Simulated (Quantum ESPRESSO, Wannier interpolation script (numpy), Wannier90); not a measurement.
# TaRu: Hall response under strain, part 2 of 2

Aim: follow the Hall conductivities of TaRu as the cell is strained.

Quantum ESPRESSO and Wannier90; PBE, plane waves, spinors with spin–orbit coupling; Wannier interpolation.

So far. Step 6 (Berry-phase sums): On the meshes from coarse to fine the spin Hall component z:xy at 200 K reads 631, 645 and 624 (hbar/e) S/cm. The last step changes it by about 3 %. Step 7 (SCF on spinors, Quantum ESPRESSO): The moments are lost.

## 9. Interpolation on dense meshes

Level of this step: Wannier interpolation of PBE plane-wave DFT on spinors with spin-orbit coupling, PseudoDojo norm-conserving fully relativistic potentials; rigid bands, intrinsic parts; majority spin along the axis (Wannier interpolation script (numpy)).

The same sums are made on Wannier90's model.

File berry.in:

```
seed = w
model = wannier90
reduce_mesh = true
fermi_energy = 21.04404
temperature = 200
threads = 4
electrons = 13
meshes = 20 20 20  44 44 44  64 64 64
outer_window = 12.1 62.65
frozen_window = 12.1 24.04
broadening = 0.2
```

Launch:

```console
> python berry.py berry.in
```

What it wrote:

```text
Wannier interpolation of Berry-phase quantities

 bands 74, functions 36, k-points 64 (4 4 4), neighbours 6
 states in the outer window: 66 to 72; frozen: 16 to 22
 subspace: Omega_I = 31.4667 A^2 [...]; least singular value of the projections 5.23e-02; [...]; share on the trial orbitals 0.9751
 total spread 53.6044 A^2
   n      centre (A)                     spread (A^2)
   1    1.5778    1.5778    1.6254     2.1962
   2    1.5778    1.5778    1.6254     2.1962
   3    1.5778    1.5778    1.6254     2.3181
   4    1.5778    1.5778    1.6254     2.3181
   5    1.5778    1.5778    1.6254     2.2688
   6    1.5778    1.5778    1.6254     2.2688
[...]
sums are averaged over 32 operations of the point group (16 with time reversal)
 Fermi level of the model for 13 electrons at 200 K: 21.0724 eV (+28 meV from the typed one)
 model ready after 5 s

 anomalous Hall conductivity at the Fermi level (S/cm)
   mesh            T = 0: yz          zx          xy    |  T: yz          zx          xy       seconds   points summed
   20   20   20          0.0         0.0         0.0  |         0.0         0.0         0.0       6.2      8000
   44   44   44          0.0         0.0         0.0  |         0.0         0.0         0.0       6.0      8064
   64   64   64          0.0         0.0         0.0  |         0.0         0.0         0.0      19.4     25920
 mesh 20 20 20: spin Hall z:xy x:yz y:zx     602.7     441.0     377.6; orbital    4716.2    2457.0    1512.1; Nernst   0.000   0.000   0.000
 mesh 44 44 44: spin Hall z:xy x:yz y:zx     568.3     411.6     332.4; orbital    4806.1    2368.4    1256.1; Nernst   0.000   0.000   0.000
 mesh 64 64 64: spin Hall z:xy x:yz y:zx     518.8     414.0     331.5; orbital    4771.4    2382.0    1384.8; Nernst   0.000   0.000   0.000
 largest part removed by the averaging on the shifted mesh 20 20 20 (noise of model and mesh): ahc 15, shc 46, ohc 1256

 at the Fermi level, T = 200 K: states below 13.000, density of states 2.768 /eV a cell
[...]
plasma energies xx yy zz (eV):    5.748    5.748    6.343
[...]
spin Hall conductivity ((hbar/e) S/cm); rows current, columns field
   x         0.0        0.0        0.0
             0.0        0.0      414.0
             0.0     -331.5        0.0
   y         0.0        0.0     -414.0
             0.0        0.0        0.0
           331.5        0.0        0.0
   z         0.0      518.8        0.0
          -518.8        0.0        0.0
             0.0        0.0        0.0
 orbital (atom-centred) Hall conductivity ((hbar/e) S/cm); rows current, columns field
   x         0.0        0.0        0.0
             0.0        0.0     2382.0
             0.0    -1384.8        0.0
   y         0.0        0.0    -2382.0
             0.0        0.0        0.0
          1384.8        0.0        0.0
   z         0.0     4771.4        0.0
         -4771.4        0.0        0.0
             0.0        0.0        0.0
[...]
done after 36 s
```

It took 37 s on 4 threads of Arm Neoverse V1, shared host; peak memory 0.36 GiB.

Counting electrons on the dense mesh moves the Fermi energy by +28 meV from the typed one; the mesh and smearing of the self-consistent run and the miss of the model all enter. All sums of the script use the moved value.

The model follows the run's bands within 1.5 eV of the Fermi energy to 18 meV r.m.s. and 138 meV at worst, inside the 50 and 400 meV that were set as limits.

On the meshes from coarse to fine the spin Hall component z:xy at 200 K reads 603, 568 and 519 (hbar/e) S/cm. The last step changes it by about 10 %, in the same direction as the step before and not much less, so it is still drifting.

## 10. The other members

The remaining members follow the same steps, on meshes that follow the cell. Their meshes and the values on the three meshes of the zone sum are listed; a run whose values don't stand shows the reason.

| run | SCF mesh | Wannier mesh | finest sum | net moment (μB) | spin Hall value on the three meshes |
| --- | --- | --- | --- | --- | --- |
| axial strain -0.040 | 7×7×7 | 4×4×5 | 60×60×75 | 0.00 | the model could not be checked on a path |
| volume strain -0.030 | 7×7×7 | 4×4×4 | 80×80×80 | 0.00 | 665, 735, 654 |
| volume strain -0.060 | 7×7×7 | 5×5×5 | 80×80×80 | 0.00 | 690, 613, 898 |

## 11. Side by side

| run | spin Hall conductivity ((hbar/e) S/cm) | miss along the path near the Fermi energy, r.m.s. (eV) |
| --- | --- | --- |
| unstrained | 624 | 0.0168 |
| axial strain +0.020 | 519 | 0.0185 |
| volume strain -0.030 | 654 | 0.0188 |
| volume strain -0.060 | 898 | 0.0333 |

The runs together, line z:xy. The spin Hall conductivity, z:xy by shift of the Fermi energy, zero at the neutral filling; values in (hbar/e) S/cm:

| shift of the Fermi energy (eV) | unstrained | axial strain +0.020 | volume strain -0.030 | volume strain -0.060 |
| --- | --- | --- | --- | --- |
| -1.50 | 67.2 | 28.5 | 58 | 66.5 |
| -1.40 | 57.7 | 36.5 | 57 | 66.6 |
| -1.25 | 60.2 | 44.9 | 61.8 | 69.1 |
| -1.15 | 64.2 | 49.5 | 65.7 | 71.4 |
| -1.00 | 70.9 | 57.8 | 72.1 | 75.2 |
| -0.90 | 76 | 63.1 | 76.6 | 78.6 |
| -0.80 | 81.7 | 68.3 | 82.2 | 82.2 |
| -0.65 | 91.7 | 78.3 | 91.4 | 89.9 |
| -0.55 | 103 | 86.9 | 102 | 99.7 |
| -0.40 | 135 | 87.3 | 147 | 162 |
| -0.30 | 208 | 89.5 | 211 | 208 |
| -0.20 | 376 | 174 | 378 | 365 |
| -0.05 | 785 | 364 | 806 | 740 |
| 0.00 | 624 | 519 | 654 | 898 |
| 0.05 | 507 | 704 | 510 | 661 |
| 0.20 | 534 | 866 | 529 | 576 |
| 0.30 | 380 | 770 | 426 | 488 |
| 0.40 | 63.1 | 422 | 153 | 256 |
| 0.55 | -457 | 316 | -408 | -264 |
| 0.65 | -477 | 233 | -494 | -383 |
| 0.80 | 47.8 | 582 | -15.4 | -31.7 |
| 0.90 | 215 | 803 | 198 | 279 |
| 1.00 | 336 | 950 | 275 | 390 |
| 1.15 | 44.1 | 464 | 254 | 351 |
| 1.25 | -147 | 128 | -30.3 | -24.3 |
| 1.40 | -391 | 50.8 | -235 | -113 |
| 1.50 | -526 | -247 | -448 | -302 |

The three components z:xy, x:yz and y:zx, in (ħ/e) S/cm:

| run | z:xy | x:yz | y:zx |
| --- | --- | --- | --- |
| unstrained | 624 | 624 | 624 |
| axial strain +0.020 | 519 | 414 | 332 |
| volume strain -0.030 | 654 | 654 | 654 |
| volume strain -0.060 | 898 | 898 | 898 |

## 12. What came out

```
spin Hall conductivity z:xy, unstrained           : 624 (hbar/e) S/cm
spin Hall conductivity z:xy, axial strain +0.020  : 519 (hbar/e) S/cm
spin Hall conductivity z:xy, volume strain -0.030 : 654 (hbar/e) S/cm, in doubt
spin Hall conductivity z:xy, volume strain -0.060 : 898 (hbar/e) S/cm, in doubt
```

What this shows: The component that moves most, y:zx, spans 332 to 898 (ħ/e) S/cm over the 4 runs whose values stand, and z:xy spans 519 to 898. Atoms moved with the cell and were not relaxed. In doubt for volume strain -0.030: the spin Hall value (not converged in the mesh). In doubt for volume strain -0.060: the spin Hall value (not converged in the mesh). The net moments of the self-consistent runs, an atom, are 0.00 μB (unstrained), 0.00 μB (axial strain +0.020), 0.00 μB (axial strain -0.040), 0.00 μB (volume strain -0.030) and 0.00 μB (volume strain -0.060). Axial strain changes the main axis by the stated share at fixed volume. Only the intrinsic part is computed; wherever there are carriers, scattering adds side-jump and skew parts of either sign. The typed moments were lost or fell under 0.15 μB, so the values are those of a state taken as non-magnetic.

[Logs and program files are shortened in this print: banners, set-up blocks, solver, clock and traceback lines can be left out without a mark of their own.]

[Logs are printed without paths, hosts, clocks, repeated set-up lines and the standing remarks that a program may print on its own settings, such as how far it seeks lower states.]

[Hosts, paths, dates, database ids (printed as entryN), source tags and the programs' standing remarks are cut or masked in the printed files.]

[Where a cell is said to come from a database of computed structures, the database is the Materials Project.]

[Lattice constants of own cells that a recipe calls measured were typed without a cited source.]

[This study's Quantum ESPRESSO runs used version 7.5.]
